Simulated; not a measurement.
# The vacancy V_F in BaLiF3 (Pm-3m) at charge 0

Aim: the structure, spin and electronic states of V_F in BaLiF3 (Pm-3m) with charge 0. The model is a cell of 80 host atoms with 1 F taken out.

Main program and level: unnamed code; plane-wave PAW DFT, PBEsol and PBE0 form with 0.372 exact exchange; relaxation and single points of a defect supercell.

## Step 1: The starting structure

The cell holds 79 atoms: 16 Ba, 16 Li and 47 F. Its edges and angles: a = 11.197 Å, b = 11.197 Å, c = 11.197 Å, α = 60.0°, β = 60.0°, γ = 60.0°. It derives from BaLiF3 (space group Pm-3m). Nearest the centre at fractional (0.500, 0.250, 0.750): Li14 at 1.98 Å, Li53 at 1.98 Å, Ba12 at 2.80 Å, F8 at 2.80 Å, Ba41 at 2.80 Å, F59 at 2.80 Å, F40 at 2.80 Å, Ba52 at 2.80 Å.

Coordinates:

```xyz
79
Lattice="0.0000 7.9172 7.9172 7.9172 0.0000 7.9172 7.9172 7.9172 0.0000" Properties=species:S:1:pos:R:3 pbc="T T T"
Ba    0.0000    0.0000    0.0000
Ba    3.9586    3.9586    3.9586
Li    1.9793    1.9793    1.9793
Li    5.9379    5.9379    5.9379
F     3.9586    1.9793    1.9793
F     0.0000    1.9793    1.9793
F     1.9793    1.9793    0.0000
F     1.9793    1.9793    3.9586
F     1.9793    0.0000    1.9793
F     1.9793    3.9586    1.9793
Ba    3.9586    3.9586    0.0000
Ba    7.9172    7.9172    3.9586
Li    5.9379    5.9379    1.9793
Li    9.8965    9.8965    5.9379
F     7.9172    5.9379    1.9793
F     3.9586    5.9379    1.9793
F     5.9379    5.9379    0.0000
F     5.9379    5.9379    3.9586
F     5.9379    3.9586    1.9793
F     5.9379    7.9172    1.9793
Ba    3.9586    0.0000    3.9586
Ba    7.9172    3.9586    7.9172
Li    5.9379    1.9793    5.9379
Li    9.8965    5.9379    9.8965
F     7.9172    1.9793    5.9379
F     3.9586    1.9793    5.9379
F     5.9379    1.9793    3.9586
F     5.9379    1.9793    7.9172
F     5.9379    0.0000    5.9379
F     5.9379    3.9586    5.9379
Ba    7.9172    3.9586    3.9586
Ba   11.8758    7.9172    7.9172
Li    9.8965    5.9379    5.9379
Li   13.8551    9.8965    9.8965
F    11.8758    5.9379    5.9379
F     7.9172    5.9379    5.9379
F     9.8965    5.9379    3.9586
F     9.8965    5.9379    7.9172
F     9.8965    3.9586    5.9379
F     9.8965    7.9172    5.9379
Ba    0.0000    3.9586    3.9586
Ba    3.9586    7.9172    7.9172
Li    1.9793    5.9379    5.9379
Li    5.9379    9.8965    9.8965
F     3.9586    5.9379    5.9379
F     0.0000    5.9379    5.9379
F     1.9793    5.9379    3.9586
F     1.9793    5.9379    7.9172
F     1.9793    3.9586    5.9379
F     1.9793    7.9172    5.9379
Ba    3.9586    7.9172    3.9586
Ba    7.9172   11.8758    7.9172
Li    5.9379    9.8965    5.9379
Li    9.8965   13.8551    9.8965
F     3.9586    9.8965    5.9379
F     5.9379    9.8965    3.9586
F     5.9379    9.8965    7.9172
F     5.9379    7.9172    5.9379
F     5.9379   11.8758    5.9379
Ba    3.9586    3.9586    7.9172
Ba    7.9172    7.9172   11.8758
Li    5.9379    5.9379    9.8965
Li    9.8965    9.8965   13.8551
F     7.9172    5.9379    9.8965
F     3.9586    5.9379    9.8965
F     5.9379    5.9379    7.9172
F     5.9379    5.9379   11.8758
F     5.9379    3.9586    9.8965
F     5.9379    7.9172    9.8965
Ba    7.9172    7.9172    7.9172
Ba   11.8758   11.8758   11.8758
Li    9.8965    9.8965    9.8965
Li   13.8551   13.8551   13.8551
F    11.8758    9.8965    9.8965
F     7.9172    9.8965    9.8965
F     9.8965    9.8965    7.9172
F     9.8965    9.8965   11.8758
F     9.8965    7.9172    9.8965
F     9.8965   11.8758    9.8965
```

Known beforehand: the electronic dielectric constant, 2.69, and the static one, 15.66, computed on the host (DFPT, PBEsol).

The cell's shortest repeat is 11.2 Å.

The total moment is held at 1 μB.

## Step 2: Geometry, PBEsol

Random displacements of about 0.05 Å break the site symmetry at the start, so that the relaxation can reach a distorted minimum if there is one. Forces are taken at the zone centre alone. The electron count is odd, so at least one spin is unpaired; this run locks the moment at 1 μB.

q0_M1.relax/input.yaml

```yaml
crystal:
  lattice:
    - [0.0, 3.95861044, 3.95861044]
    - [3.95861044, 0.0, 3.95861044]
    - [3.95861044, 3.95861044, 0.0]
  atoms:
    - { symbol: Ba, position: [0.0, 0.0, 0.0] }
    - { symbol: Ba, position: [0.5, 0.5, 0.5] }
    - { symbol: Li, position: [0.25, 0.25, 0.25] }
    - { symbol: Li, position: [0.75, 0.75, 0.75] }
    - { symbol: F, position: [0.0, 0.5, 0.5] }
    - { symbol: F, position: [0.5, 0.0, 0.0] }
    - { symbol: F, position: [0.0, 0.0, 0.5] }
    - { symbol: F, position: [0.5, 0.5, 0.0] }
    - { symbol: F, position: [0.0, 0.5, 0.0] }
    - { symbol: F, position: [0.5, 0.0, 0.5] }
  supercell: [2, 2, 2]
  defects: [{ vacancy: 54 }]
basis:
  ecutwfc: 420
  xc_grid: 2
hamiltonian:
  xc: pbesol
kpoints:
  mp_grid: { grid: [1, 1, 1] }
magnetization:
  spin_polarized: true
  initial_magnetization: 1
  spin_locking: { lock_magnetization: hard }
scf:
  occupations: { method: fixed }
  max_iter: 80
output:
  forces: true
  charged_corrections:
    epsilon: 2.69
    static_epsilon: 15.66
    defect_position: [0.5, 0.25, 0.75]
relax:
  f_tol: 0.02
  max_steps: 60
  random_displacement: { amplitude: 0.05, seed: 6330 }
checkpoint:
  write: "../q0_M1.relax.run"
  compress: false
  write_wavefunctions: true
  write_every: 100000
```

Launch:

```bash
$ dft run input.yaml --threads 32 --pin off --max-ram 131891MiB --backend cuda --events-out ev --progress --plain --runs-dir out
```

Numbers of over 12 decimals in the logs are rounded to 6 here.

The program printed:

```text
[... repeated set-up lines and file paths are left out, and long positions are rounded to six places ...]
Engine: dft, aarch64-unknown-linux-gnu
Pseudopotentials: kind: paw
Pseudopotential: Ba, paw, valence charge 10, recommended cutoff 420 eV (normal), Ba.paw
Pseudopotential: Li, paw, valence charge 3, recommended cutoff 420 eV (normal), Li.paw
Pseudopotential: F, paw, valence charge 7, recommended cutoff 420 eV (normal), F.paw
Functional definition: PBEsol
  exchange = pbesol_x
  correlation = pbesol_c
device memory: the entry about to start is reckoned to put 5.3 GiB on a device that reports 182.5 GiB free
GPU FFT provider: cuFFT
GPU libraries: cuBLAS 13.8.1, cuFFT 12.4.0, cuSOLVER 12.3.2
GPU matrix products: emulated (plane waves: as basis.precision tells), large ones in fixed point in workspaces of 1.00 GiB
Crystal: 79 atoms, lattice volume = 992.541 Å³
Basis set: ecut = 420 eV, 19579 PW (Γ), exchange–correlation on 150×150×150 points (8 copies of the dense FFT grid, shifted against one another)
Bands: 348, of which v1, the nominal top of the filled ones, is band 269 counted from 1 (268 counted from 0)
Symmetry: 1 space group operations
k-points: 1
Non-local potential: Ba, projectors of the file, l = 0: 3, l = 1: 2, l = 2: 2, l = 3: 2
Non-local potential: Li, projectors of the file, l = 0: 3, l = 1: 2, l = 2: 1
Non-local potential: F, projectors of the file, l = 0: 2, l = 1: 2, l = 2: 1
PAW form: soft (Blöchl's): semilocal exchange-correlation on the pseudo side does not see the compensation charge
PAW frozen core: Ba, regenerated for the run's functional, and the local potential with it (the file was generated under x = pbe(κ = 0.804, μ = 0.219515), c = pbe(β = 0.066725))
PAW frozen core: F, regenerated for the run's functional, and the local potential with it (the file was generated under x = pbe(κ = 0.804, μ = 0.219515), c = pbe(β = 0.066725))
PAW one-centre angular grid: Ba, 194 points (default); XC on 64 Gauss nodes
PAW one-centre angular grid: Li, 110 points (default); XC on 64 Gauss nodes
PAW one-centre angular grid: F, 110 points (default); XC on 64 Gauss nodes
Initial density: superposition of atomic densities (chi_scale 0.1, normalization cell, long waves kept (reshape's long-wave potential 0.25 eV rms))
Starting moments: Σ|m| = 1 μB on 79 of 79 sites
Initial wavefunctions: pseudopotential atomic-orbital guess
GPU buffer pool allocated for 421875 grid points (all kernels)
GPU transforms: local potential and band sums: pruned to the plane-wave sphere, on 75×75×75
Functional: x = pbesol(κ = 0.804, μ = 0.123457), c = pbesol(β = 0.046)
SCF iter   1: F=—  HF=-134862.863072 eV  |Δ(HF+E_count)|=         —  Δρ=7.10e-2 (↑7.10e-2 ↓7.00e-2)  dr2=1.80e2  dr2_m=5.80e-2  M=1.000 μB ∫|m|=1.047 μB  Hψ=2506
preconditioner: auto → Resta (q_TF=auto, 2.463 Å⁻¹)  ε∞=4.2  [insulator: Δε(μ)=1.421 eV  Ē_g=14.433 eV  n_scr=258 (ndim 8)  ℏωp=25.6 eV  f_vac=0.000  ε∞_Penn≈4.2]
spin=Collinear: Resta preconditioning applied to the charge; magnetization (m = ρ↑ − ρ↓) channel mixes plain (no charge-response kernel on spin).
SCF iter   2: F=—  HF=-134822.711610 eV  |Δ(HF+E_count)|=    4.02e1  Δρ=2.20e-2 (↑2.20e-2 ↓2.14e-2)  dr2=2.93e1  dr2_m=3.62e-2  M=1.000 μB ∫|m|=1.041 μB  Hψ=1209
SCF iter   3: F=—  HF=-134815.648669 eV  |Δ(HF+E_count)|=    7.06e0  Δρ=1.05e-2 (↑1.03e-2 ↓1.05e-2)  dr2=7.03e0  dr2_m=1.22e-2  M=1.000 μB ∫|m|=1.037 μB  Hψ=988
SCF iter   4: F=—  HF=-134813.345732 eV  |Δ(HF+E_count)|=    2.30e0  Δρ=3.02e-3 (↑2.94e-3 ↓3.02e-3)  dr2=2.28e-1  dr2_m=2.49e-4  M=1.000 μB ∫|m|=1.028 μB  Hψ=1279
SCF iter   5: F=—  HF=-134813.363437 eV  |Δ(HF+E_count)|=   1.77e-2  Δρ=1.84e-3 (↑1.84e-3 ↓1.82e-3)  dr2=7.58e-2  dr2_m=1.81e-5  M=1.000 μB ∫|m|=1.027 μB  Hψ=1137
SCF iter   6: F=—  HF=-134813.350340 eV  |Δ(HF+E_count)|=   1.31e-2  Δρ=2.98e-4 (↑2.98e-4 ↓2.96e-4)  dr2=3.06e-3  dr2_m=2.97e-6  M=1.000 μB ∫|m|=1.025 μB  Hψ=1031
SCF iter   7: F=—  HF=-134813.350578 eV  |Δ(HF+E_count)|=   2.37e-4  Δρ=6.36e-5 (↑6.36e-5 ↓6.32e-5)  dr2=1.66e-4  dr2_m=3.67e-7  M=1.000 μB ∫|m|=1.026 μB  Hψ=1010
SCF iter   8: F=—  HF=-134813.350599 eV  |Δ(HF+E_count)|=   2.15e-5  Δρ=5.35e-5 (↑5.35e-5 ↓5.33e-5)  dr2=6.64e-5  dr2_m=4.30e-9  M=1.000 μB ∫|m|=1.026 μB  Hψ=1093
SCF iter   9: F=-134813.350580 eV  HF=-134813.350582 eV  |Δ(HF+E_count)|=   1.68e-5  Δρ=1.22e-5 (↑1.21e-5 ↓1.22e-5)  dr2=5.23e-6  dr2_m=1.28e-9  M=1.000 μB ∫|m|=1.026 μB  Hψ=2545
SCF 1 converged in 9 iterations: F = -134813.350580 eV  dr2 = 5.23e-6
  greatest PAW one-centre occupation: 1.000 electrons in one spin orbital (limit 2), on the Li atom at site 42 (counted from 0), in its partial waves of l = 0
relax step   1: F+E_penalty+E_count = -134813.35058032 eV  Δ(F+E_penalty+E_count) = +0.000e0 eV  max|allowed force component| = 4.394e-1 eV/Å  Δτ_max = 0.0000 Å  (9 SCF iters, dr2 threshold 1.00e-5 eV, accepted)
[... the SCF cycles and remarks between the steps are left out from here to the last step ...]
relax step   2: F+E_penalty+E_count = -134813.05552128 eV  Δ(F+E_penalty+E_count) = +2.951e-1 eV  max|allowed force component| = 1.103e0 eV/Å  Δτ_max = 0.1921 Å  (8 SCF iters, dr2 threshold 1.21e-5 eV, rejected (line search))
relax step   3: F+E_penalty+E_count = -134813.86597645 eV  Δ(F+E_penalty+E_count) = -5.154e-1 eV  max|allowed force component| = 8.824e-2 eV/Å  Δτ_max = 0.0627 Å  (9 SCF iters, accepted)
relax step   4: F+E_penalty+E_count = -134813.87005405 eV  Δ(F+E_penalty+E_count) = -4.078e-3 eV  max|allowed force component| = 1.124e-2 eV/Å  Δτ_max = 0.0360 Å  (6 SCF iters, dr2 threshold 4.87e-7 eV, accepted)
iter 1 solved again at ethr=3.12e-11 eV; its pass at ethr=3.10e-3 eV (dr2=1.67e-7 eV) is discarded
SCF iter   1: F=—  HF=-134813.870054 eV  |Δ(HF+E_count)|=         —  Δρ=2.64e-6 (↑2.64e-6 ↓2.58e-6)  dr2=1.72e-7  dr2_m=1.16e-10  M=1.000 μB ∫|m|=1.028 μB  Hψ=1674
SCF iter   2: F=-134813.870054 eV  HF=-134813.870054 eV  |Δ(HF+E_count)|=   3.21e-8  Δρ=1.00e-6 (↑1.00e-6 ↓9.69e-7)  dr2=3.45e-8  dr2_m=6.42e-11  M=1.000 μB ∫|m|=1.028 μB  Hψ=1705
SCF 5 converged in 2 iterations: F = -134813.870054 eV  dr2 = 3.45e-8
relax step   5: F+E_penalty+E_count = -134813.87005413 eV  Δ(F+E_penalty+E_count) = -8.231e-8 eV  max|allowed force component| = 1.124e-2 eV/Å  Δτ_max = 0.0000 Å  (2 SCF iters, accepted)
NSCF: frozen V_eff on 1 k-points
the band table was solved once a step of the walk had ended and its energy, with any forces and stress, was formed, with the checks that follow a solve (3677 applications of the Hamiltonian). They found nothing against the state; [...]
SCF converged after 2 iterations
Magnetization: 1.0000 μB (269.0000 up, 268.0000 down)
Absolute magnetization: 1.0325 μB (∫|ρ↑−ρ↓|, with the PAW one-centre terms)
Spin contamination: 0.0010 ħ² per cell (⟨S²⟩ above its minimum at these occupations)
Per-site moments (μB) at R_I (Å): [(0.000775579, 1.153290), (0.000854337, 1.151988), (0.000144886, 0.815698), [... 6 left out ...]
Free energy (F): -134813.870054 eV
Harris-Foulkes:  -134813.870054 eV  (|F-HF|=1.16e-8)
Internal energy: -134813.870054 eV  (E = F + TS)
E sigma→0 (E₀):  -134813.870054 eV
Fermi energy:    10.419629 (↑ 10.419629, ↓ 4.973759) eV
--- Per-component energies (eV) ---
  E_band       = -2288.734601
  E_kinetic    = 12809.600412
  E_local      = -30200.984647  (includes V_loc(G=0)·N_el)
  E_nonlocal   = 3871.911103
  E_hartree    = 11166.256491
  E_xc         = -6590.653756
  E_vxc        = -7229.511730  (∫ρ·V_xc dr)
  E_paw        = -91662.951989  (= ΣΔE_a)
  E_vpaw       = -3872.350693  (= ΣTr[D̂ρ^β])
  E_aug_tail   = 0.096640  (compensation charges beyond the density's cutoff)
  E_ewald      = -34211.562043
  E_core_change = 4.417734  (= ΣΔE_core)
  E_smearing   = -0.000000  (= −TS)
  E_closure    = -0.000000  (closes the sum)
  Σ components = -134813.870054   (vs F -134813.870054, Δ=0.00e0)
--- Forces (eV/Å), atoms counted from 1 ---
  atom   1  Ba    -0.00007159     0.00224076    -0.00206921
  atom   2  Ba     0.00220806     0.00620094    -0.00612670
  [... 4 atoms left out ...]
  [... 73 more lines of this table ...]
  max |Σ_I F_I| component: 1.38e-5 eV/Å
--- Band table (eV) ---
  k-point 0 ↑: bands = ["-35.1622", "-35.1619", "-35.0640", "-35.0623", "-35.0623", "-35.0623", "-35.0622", "-35.0616", "-35.0615", [... rest cut ...]
  k-point 0 ↓: bands = ["-35.1404", "-35.1402", "-35.0638", "-35.0622", "-35.0621", "-35.0620", "-35.0620", "-35.0613", "-35.0613", [... rest cut ...]
--- Relaxed structure (5 steps of the walk, 4 accepted, 0 SCFs on fresh bases) ---
  F+E_penalty+E_count = -134813.87005413 eV   max|allowed force component| = 1.124e-2 eV/Å
  atoms:
    - { symbol: Ba, position: [1.9624291166036493e-5, -6.812193256239038e-6, -0.000157] }
    - { symbol: Ba, position: [0.249927, 0.249828, 0.250192] }
    [... 4 atoms left out ...]
  [... 73 more lines of this table ...]
```

It took 4 s on 1 × NVIDIA GB200 with 32 threads of Arm Neoverse V2, shared host; peak memory 1.7 GiB.

Step by step:

```csv
step,energy less that of the first step (eV),largest force component (eV/Å)
1,0.0000,0.4394
2,0.2951,1.1026
3,-0.5154,0.0882
4,-0.5195,0.0112
5,-0.5195,0.0112
```

Relaxation step 2 was tried and not accepted.

The atoms that moved most (Å, from the sites as typed, ahead of the random displacement):

```csv
atom,dx,dy,dz,length
Li53,-0.074,0.000,0.000,0.074
Li14,0.074,0.000,0.000,0.074
Ba52,0.000,0.012,0.011,0.016
Ba41,0.000,0.011,-0.011,0.016
Ba12,0.000,-0.011,-0.011,0.016
Ba70,0.000,-0.011,0.011,0.016
F26,0.015,-0.002,0.000,0.015
F55,-0.015,-0.002,-0.001,0.015
```

The largest force component ends at 0.0112 eV/Å, within the tolerance of 0.02 eV/Å. The energy fell by 0.52 eV, counted from the randomly displaced start.

Neighbours of the ideal centre at the end:

```csv
atom,distance (Å)
Li14,2.052
Li53,2.055
F40,2.788
F8,2.788
F49,2.789
F76,2.789
F56,2.790
F58,2.790
F59,2.791
F57,2.791
Ba41,2.814
Ba52,2.815
Ba12,2.816
Ba70,2.816
```

## Step 3: Levels and charges at this geometry

The relaxed structure is kept and the sampling changed to a 2×2×2 shifted mesh. This run also reports how far each state near the gap is spread, and the spin density at the nuclei.

The sampling is now a 2×2×2 shifted mesh.

q0_M1.semi/input.yaml

```yaml
crystal:
  checkpoint: "../q0_M1.relax.run"
  host: checkpoint
basis:
  ecutwfc: 420
  xc_grid: 2
hamiltonian:
  xc: pbesol
kpoints:
  mp_grid: { grid: [2, 2, 2], shift: [0.5, 0.5, 0.5] }
magnetization:
  spin_polarized: true
  initial_magnetization: 1
  spin_locking: { lock_magnetization: hard }
scf:
  occupations: { method: fixed }
  max_iter: 80
output:
  forces: true
  charged_corrections:
    epsilon: 2.69
    static_epsilon: 15.66
    defect_position: [0.5, 0.25, 0.75]
  eigenvalues: true
  eigenstates: { localisation: true }
  efg: {}
checkpoint:
  read: "../q0_M1.relax.run"
  write: "../q0_M1.semi.run"
  compress: false
  write_wavefunctions: false
  write_every: 100000
```

The program printed:

```text
[...]
crystal.checkpoint: the structure is that of <dir>, a `relax` run, at its step 5: its result, under pbesol at a charge of 0 e; 79 atoms read, 0 with a starting moment; crystal.structure_sha256 for this input is
Ba: output.efg is read without spin–orbit coupling, which moves field gradients at and beside such atoms by some per cent and up to a factor of two; PAW files take it under magnetization.noncollinear and magnetization.spin_orbit
[...]
GPU FFT provider: cuFFT
GPU libraries: cuBLAS 13.8.1, cuFFT 12.4.0, cuSOLVER 12.3.2
[...]
Crystal: 79 atoms, lattice volume = 992.541 Å³
Basis set: ecut = 420 eV, 19579 PW (Γ), exchange–correlation on 150×150×150 points (8 copies of the dense FFT grid, shifted against one another)
Bands: 348, of which v1, the nominal top of the filled ones, is band 269 counted from 1 (268 counted from 0)
Symmetry: 1 space group operations
[...]
k-points: 4 of 8 (time reversal used)
[...]
Starting moments: Σ|m| = 1 μB on 79 of 79 sites; this step starts from the density that it was given
[...]
GPU buffer pool allocated for 421875 grid points (all kernels)
[...]
SCF iter   7: F=-134814.506647 eV  HF=-134814.506647 eV  |Δ(HF+E_count)|=   1.94e-8  Δρ=8.58e-7 (↑8.58e-7 ↓7.87e-7)  dr2=3.78e-8  dr2_m=4.28e-10  M=1.000 μB ∫|m|=1.018 μB  Hψ=20674
SCF 1 converged in 7 iterations: F = -134814.506647 eV  dr2 = 3.78e-8
[...]
SCF converged after 7 iterations
Stability checked in part: among states of this total moment the steps that led to this state did not find it unstable. No probe was made; neither looks for a lower state of another moment (fixed_total_moment; see scf.lower_state_search)
Magnetization: 1.0000 μB (269.0000 up, 268.0000 down)
Absolute magnetization: 1.0206 μB (∫|ρ↑−ρ↓|, with the PAW one-centre terms)
[...]
Per-site moments (μB) at R_I (Å): [(0.000400258, 1.153290), (0.000389251, 1.151988), (9.266792786707741e-5, 0.815698), [... 6 left out ...]
Free energy (F): -134814.506647 eV
[...]
Internal energy: -134814.506647 eV  (E = F + TS)
E sigma→0 (E₀):  -134814.506647 eV
Fermi energy:    10.646697 (↑ 10.646697, ↓ 4.937391) eV
[...]
--- Forces (eV/Å), atoms counted from 1 ---
  atom   1  Ba    -0.00008723    -0.00178112     0.00195937
  atom   2  Ba    -0.00209182     0.00075767    -0.00065214
  [... 4 atoms left out ...]
  [... 73 more lines of this table ...]
  max |Σ_I F_I| component: 1.73e-6 eV/Å
--- PAW observables at the nuclei: V_zz in 10²¹ V/m², potentials from the cell's mean, atoms counted from 1 ---
  [...]
--- Band table (eV; the first three rows and the last of 8) ---
[...]
```

The job ended after 5.7 s (1 × NVIDIA GB200 with 32 threads; peak memory 2.2 GiB; 78 s of CPU time).

Under PBEsol at a 2×2×2 shifted mesh the largest force component on this structure is 0.06 eV/Å.

From eigenstates.tsv, first k-point; energies on the run's zero. The participation number counts the atoms that a state is spread over, of 79; bands count from 0.

```csv
spin,band,energy (eV),occupation,participation,largest share on,share
down,262,4.820,1.00,42.0,F65,0.05
down,263,4.834,1.00,45.0,F64,0.03
down,264,4.846,1.00,41.6,F64,0.05
down,265,4.854,1.00,45.0,F5,0.03
down,266,4.934,1.00,47.6,F25,0.03
down,267,4.937,1.00,48.6,F77,0.03
down,268,11.604,0.00,31.0,Ba41,0.07
down,269,11.802,0.00,43.6,Ba51,0.04
down,270,12.135,0.00,29.4,Li14,0.08
down,271,12.981,0.00,32.1,Ba52,0.08
down,272,12.981,0.00,37.0,Ba52,0.06
up,263,4.832,1.00,45.0,F15,0.03
up,264,4.844,1.00,41.9,F64,0.05
up,265,4.852,1.00,44.8,F7,0.03
up,266,4.932,1.00,47.2,F25,0.03
up,267,4.936,1.00,48.2,F77,0.03
up,268,10.537,1.00,10.7,Li14,0.17
up,269,11.771,0.00,43.8,Ba31,0.03
up,270,11.867,0.00,45.3,Ba1,0.04
up,271,12.828,0.00,21.8,Ba52,0.12
up,272,12.865,0.00,26.3,Ba41,0.08
up,273,13.007,0.00,38.5,Ba22,0.05
```

Under PBEsol at the first k-point of a 2×2×2 shifted mesh, the highest filled state is spin up, spread over 11 of 79 atoms, and the lowest empty one, 1.07 eV above it, is spin down, spread over 31 of 79 atoms.

The largest moments in the atoms' spheres: Ba52 0.03, Ba12 0.03, Ba41 0.03, Ba70 0.03, Li53 0.01, Li14 0.01 μB.

Contact couplings A = (2/3) μ0 ge μB gN μN ρs / (2S h), for each element's most abundant magnetic isotope:

```csv
atom,isotope,distance from the centre (Å),contact spin density (e/Å³),A (MHz)
Ba52,137Ba,2.81,2.02,149.5
Ba12,137Ba,2.82,2.00,148.4
Ba41,137Ba,2.81,2.00,147.9
Ba70,137Ba,2.82,1.99,147.3
F15,19F,5.60,0.143,89.4
F64,19F,5.60,0.133,82.9
F49,19F,2.79,0.0785,48.9
F56,19F,2.79,0.0784,48.9
F59,19F,2.79,0.0784,48.9
F76,19F,2.79,0.0784,48.9
```

[end of part 1 of 2]

[Logs are printed without paths, hosts, clocks, repeated set-up lines and the standing remarks that a program may print on its own settings, such as how far it seeks lower states.]

[Hosts, paths, dates, database ids (printed as entryN), source tags and the programs' standing remarks are cut or masked in the printed files.]

[A defect's name tells the site on which it was built; relaxed atoms can leave that site.]

[For some hosts the program warned that the k-mesh of the response run may be too coarse for force constants and the static dielectric constant; such warnings are not shown here.]
